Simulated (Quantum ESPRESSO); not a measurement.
**Monolayer H-MoS2: surface electronic structure**

How far below the vacuum do the levels of monolayer H-MoS2 lie, and where along the normal do they sit?

What experiments report for this system:
- Band energy, valence band maximum at K above that at Gamma: 0.16 eV (scanning tunnelling spectroscopy; monolayer grown on HOPG; 77 K; Difference of STS thresholds assigned to K and Gamma; monolayer on graphite). “Determination of band alignment in the single-layer MoS2/WSe2 heterojunction”, 2015, pmc:4518320.
- Spin–orbit splitting, valence band splitting at K: 144 meV (ARPES, EDC fit, hv=31 eV; MBE-grown epitaxial monolayer islands on graphene/Ir(111); 20 K; From a fit to the energy distribution curve at K; supported on graphene/Ir(111)). “Narrow photoluminescence peak of epitaxial MoS2 on graphene/Ir(111)”, 2018, arxiv:1809.01886.
- Work function, bare monolayer, from secondary electron cutoff: 4.5 eV (UPS secondary electron cutoff; CVD monolayer on sapphire, annealed in vacuum; CVD monolayer on sapphire, annealed at 300 °C; work function depends on doping and residual contamination). “Type‐I Energy Level Alignment at the PTCDA—Monolayer MoS2 Interface Promotes Resonance Energy Transfer and Luminescence Enhancement”, 2021, pmc:8224443.

Calculated with Quantum ESPRESSO 7.5; DFT, PBE, plane waves, ultrasoft GBRV pseudopotentials, scalar-relativistic, in the first sound run; inputs show where later runs differ.

### 1. The starting structure

It takes space group R3m (No. 160, trigonal). The conventional cell has a = 3.160 Å, b = 3.160 Å, c = 18.450 Å, α = 90.00°, β = 90.00°, γ = 120.00°. Nearest to Mo lie 6 S at 2.39 Å. S has 3 Mo at 2.39 Å nearest. Nearest to S lie 3 Mo at 2.39 Å. Farther neighbours and most contacts between anions are not listed.

### 2. The crystal that the slab is cut from: self-consistent run

The crystal itself, as given and without relaxation, is the reference for what the surface changes.

Input file scf.in:

```
&control
  calculation = 'scf'
  prefix = 'pes'
  outdir = './tmp'
  pseudo_dir = './pp'
  tprnfor = .true.
  tstress = .true.
/
&system
  ibrav = 0
  nat = 3
  ntyp = 2
  ecutwfc = 40.0
  ecutrho = 200.0
  occupations = 'smearing'
  nbnd = 25
  smearing = 'fd'
  degauss = 0.00147
/
&electrons
  conv_thr = 3e-09
  mixing_beta = 0.5
  electron_maxstep = 120
/
ATOMIC_SPECIES
Mo 95.9500 mo_pbe_v1.uspp.F.UPF
S 32.0600 s_pbe_v1.4.uspp.F.UPF
CELL_PARAMETERS angstrom
 1.580000000 0.912213425 6.150000000
 -1.580000000 0.912213425 6.150000000
 0.000000000 -1.824426851 6.150000000
ATOMIC_POSITIONS crystal
Mo 0.000000000 0.000000000 0.000000000
S 0.417000000 0.417000000 0.417000000
S 0.250000000 0.250000000 0.250000000
K_POINTS automatic
10 10 10 0 0 0
```

On the command line:

```console
OMP_NUM_THREADS=1 mpirun -n 8 pw.x -nk 8 -in scf.in > scf.out
```

Output:

```text
Program PWSCF v.7.5 starts

     This program is part of the open-source Quantum ESPRESSO suite
     for quantum simulation of materials; please cite
         "P. Giannozzi et al., J. Phys.:Condens. Matter 21 395502 (2009);
         "P. Giannozzi et al., J. Phys.:Condens. Matter 29 465901 (2017);
         "P. Giannozzi et al., J. Chem. Phys. 152 154105 (2020);
          URL
     in publications or presentations arising from this work. More details at

     Parallel version (MPI & OpenMP), running on       8 processor cores
     Number of MPI processes:                 8
     Threads/MPI process:                     1

     MPI processes distributed on     1 nodes
     3658 MiB available memory on the printing compute node when the environment starts

     Current dimensions of program PWSCF are:
     Max number of different atomic species (ntypx) = 10
     Max number of k-points (npk) =  40000
     Max angular momentum in pseudopotentials (lmaxx) =  4
     Message from routine setup:
     using ibrav=0 with symmetry is DISCOURAGED, use correct ibrav instead

     K-points division:     npool     =       8
     Subspace diagonalization in iterative solution of the eigenvalue problem:
     a serial algorithm will be used

     G-vector sticks info
     --------------------
     sticks:   dense  smooth     PW     G-vecs:    dense   smooth      PW
     Sum        1125     899    309                17207    12227    2469

     Using Slab Decomposition

     bravais-lattice index     =            0
     lattice parameter (alat)  =      12.1224  a.u.
     unit-cell volume          =     358.9025 (a.u.)^3
     number of atoms/cell      =            3
     number of atomic types    =            2
     number of electrons       =        26.00
     number of Kohn-Sham states=           25
     kinetic-energy cutoff     =      40.0000  Ry
     charge density cutoff     =     200.0000  Ry
     scf convergence threshold =      3.0E-09
     mixing beta               =       0.5000
     number of iterations used =            8  plain     mixing
     Exchange-correlation=  SLA  PW   PBX  PBC
                           (   1   4   3   4   0   0   0)

     celldm(1)=  12.122418  celldm(2)=   0.000000  celldm(3)=   0.000000
     celldm(4)=   0.000000  celldm(5)=   0.000000  celldm(6)=   0.000000

     crystal axes: (cart. coord. in units of alat)
               a(1) = (   0.246301   0.142202   0.958704 )
               a(2) = (  -0.246301   0.142202   0.958704 )
               a(3) = (   0.000000  -0.284404   0.958704 )

     reciprocal axes: (cart. coord. in units 2 pi/alat)
               b(1) = (  2.030034  1.172041  0.347691 )
               b(2) = ( -2.030034  1.172041  0.347691 )
               b(3) = (  0.000000 -2.344081  0.347691 )

     PseudoPot. # 1 for Mo read from file:
     ./pp/mo_pbe_v1.uspp.F.UPF
     Pseudo is Ultrasoft + core correction, Zval = 14.0
     Generated by new atomic code, or converted to UPF format
     Using radial grid of  889 points,  6 beta functions with:
                l(1) =   0
                l(2) =   0
                l(3) =   1
                l(4) =   1
                l(5) =   2
                l(6) =   2
     Q(r) pseudized with  6 coefficients,  rinner =    1.000   1.000   1.000
                                                       1.000   1.000

     PseudoPot. # 2 for S  read from file:
     ./pp/s_pbe_v1.4.uspp.F.UPF
     Pseudo is Ultrasoft + core correction, Zval =  6.0
     Generated by new atomic code, or converted to UPF format
     Using radial grid of  907 points,  6 beta functions with:
                l(1) =   0
                l(2) =   0
                l(3) =   1
                l(4) =   1
                l(5) =   2
                l(6) =   2
     Q(r) pseudized with  8 coefficients,  rinner =    1.300   1.300   1.300
                                                       1.300   1.300

     atomic species   valence    mass     pseudopotential
     Mo               14.00    95.95000     Mo( 1.00)
     S                 6.00    32.06000     S ( 1.00)

      6 Sym. Ops. (no inversion) found

   Cartesian axes

     site n.     atom                  positions (alat units)
         1        Mo     tau(   1) = (   0.0000000   0.0000000   0.0000000  )
         2        S      tau(   2) = (  -0.0000000  -0.0000000   1.1993393  )
         3        S      tau(   3) = (   0.0000000  -0.0000000   0.7190283  )

     number of k points=   116  Fermi-Dirac smearing, width (Ry)=  0.0015

     Number of k-points >= 100: set verbosity='high' to print them.

     Dense  grid:    17207 G-vectors     FFT dimensions: (  60,  60,  60)

     Smooth grid:    12227 G-vectors     FFT dimensions: (  50,  50,  50)

     Estimated max dynamical RAM per process >      42.07 MB

     Estimated total dynamical RAM >     307.19 MB

     Initial potential from superposition of free atoms

     starting charge      25.9989, renormalised to      26.0000
     Starting wfcs are   21 randomized atomic wfcs +    4 random wfcs

     total cpu time spent up to now is        2.6 secs

     per-process dynamical memory:    40.1 Mb

     Self-consistent Calculation

     iteration #  1     ecut=    40.00 Ry     beta= 0.50
     Davidson diagonalization with overlap
     ethr =  1.00E-02,  avg # of iterations =  6.7

     Threshold (ethr) on eigenvalues was too large:
     Diagonalizing with lowered threshold

     Davidson diagonalization with overlap
     ethr =  4.42E-04,  avg # of iterations =  1.9

     total cpu time spent up to now is       15.2 secs

     total energy              =    -187.69464774 Ry
     estimated scf accuracy    <       0.11971484 Ry

     iteration #  2     ecut=    40.00 Ry     beta= 0.50
     Davidson diagonalization with overlap
     ethr =  4.60E-04,  avg # of iterations =  2.2

     total cpu time spent up to now is       20.8 secs

     total energy              =    -187.69814212 Ry
     estimated scf accuracy    <       0.11511857 Ry

     iteration #  3     ecut=    40.00 Ry     beta= 0.50
     Davidson diagonalization with overlap
     ethr =  4.43E-04,  avg # of iterations =  1.0

     total cpu time spent up to now is       25.4 secs

     total energy              =    -187.72115793 Ry
     estimated scf accuracy    <       0.04700274 Ry

     iteration #  4     ecut=    40.00 Ry     beta= 0.50
     Davidson diagonalization with overlap
     ethr =  1.81E-04,  avg # of iterations =  1.1

     total cpu time spent up to now is       30.0 secs

     total energy              =    -187.72722479 Ry
     estimated scf accuracy    <       0.00089838 Ry

     iteration #  5     ecut=    40.00 Ry     beta= 0.50
     Davidson diagonalization with overlap
     ethr =  3.46E-06,  avg # of iterations =  6.2

     total cpu time spent up to now is       36.2 secs

     total energy              =    -187.72729143 Ry
     estimated scf accuracy    <       0.00001622 Ry

     iteration #  6     ecut=    40.00 Ry     beta= 0.50
     Davidson diagonalization with overlap
     ethr =  6.24E-08,  avg # of iterations =  4.0

     total cpu time spent up to now is       42.7 secs

     total energy              =    -187.72730184 Ry
     estimated scf accuracy    <       0.00000852 Ry

     iteration #  7     ecut=    40.00 Ry     beta= 0.50
     Davidson diagonalization with overlap
     ethr =  3.28E-08,  avg # of iterations =  1.4

     total cpu time spent up to now is       47.5 secs

     total energy              =    -187.72730371 Ry
     estimated scf accuracy    <       0.00000183 Ry

     iteration #  8     ecut=    40.00 Ry     beta= 0.50
     Davidson diagonalization with overlap
     ethr =  7.05E-09,  avg # of iterations =  1.0

     total cpu time spent up to now is       52.0 secs

     total energy              =    -187.72730398 Ry
     estimated scf accuracy    <       0.00000004 Ry

     iteration #  9     ecut=    40.00 Ry     beta= 0.50
     Davidson diagonalization with overlap
     ethr =  1.39E-10,  avg # of iterations =  2.6

     total cpu time spent up to now is       57.8 secs

     total energy              =    -187.72730399 Ry
     estimated scf accuracy    <          5.8E-09 Ry

     iteration # 10     ecut=    40.00 Ry     beta= 0.50
     Davidson diagonalization with overlap
     ethr =  2.24E-11,  avg # of iterations =  2.2

     total cpu time spent up to now is       63.2 secs

     End of self-consistent calculation

     Number of k-points >= 100: set verbosity='high' to print the bands.

     the Fermi energy is    11.6489 ev

!    total energy              =    -187.72730400 Ry
     estimated scf accuracy    <          1.2E-10 Ry
     smearing contrib. (-TS)   =      -0.00000000 Ry
     internal energy E=F+TS    =    -187.72730400 Ry

     The total energy is F=E-TS. E is the sum of the following terms:
     one-electron contribution =     -87.40318021 Ry
     hartree contribution      =      54.98694473 Ry
     xc contribution           =     -36.36067150 Ry
     ewald contribution        =    -118.95039701 Ry

     convergence has been achieved in  10 iterations

     Forces acting on atoms (cartesian axes, Ry/au):

     atom    1 type  1   force =     0.00000000   -0.00000000    0.00336848
     atom    2 type  2   force =     0.00000000   -0.00000000    0.01622039
     atom    3 type  2   force =     0.00000000   -0.00000000   -0.01958887

     Total force =     0.025655     Total SCF correction =     0.000005

     Computing stress (Cartesian axis) and pressure

          total   stress  (Ry/bohr**3)                   (kbar)     P=       50.59
   0.00028988  -0.00000000   0.00000000           42.64       -0.00        0.00
   0.00000000   0.00028988   0.00000000            0.00       42.64        0.00
  -0.00000000   0.00000000   0.00045194           -0.00        0.00       66.48

     XML data file, charge density, pseudopotentials, collected wavefunctions

     Called by init_run:

     Called by electrons:

     Called by c_bands:

     Called by *egterg:

     Called by h_psi:
                                        0.00s GPU  (     624 calls)

     General routines

     Parallel routines

=------------------------------------------------------------------------------=
   JOB DONE.
=------------------------------------------------------------------------------=
```

Elapsed: 65 s, on 8 MPI ranks of Arm Neoverse N1, shared host; 8.6 min of CPU time.

Numbers from this step:

| Property | Result |
| --- | --- |
| free energy | -2554.1601 eV |
| Fermi energy | 11.65 eV |
| pressure | 5.059 GPa |
| gap on the k-mesh | 0.9561 eV |

At this level the gap is 0.96 eV on the k-mesh of the self-consistent run, which can miss the band edges.

(Part 1 of 10 ends here.)

[Logs are printed without paths, hosts, clocks, repeated set-up lines and the standing remarks that a program may print on its own settings, such as how far it seeks lower states.]

[Hosts, paths, dates, database ids (printed as entryN), source tags and the programs' standing remarks are cut or masked in the printed files.]

[Maps of the electrostatic potential energy from the unnamed code leave out the sawtooth potential of an applied field or a dipole correction, so their vacuum need not be flat; work functions include it.]
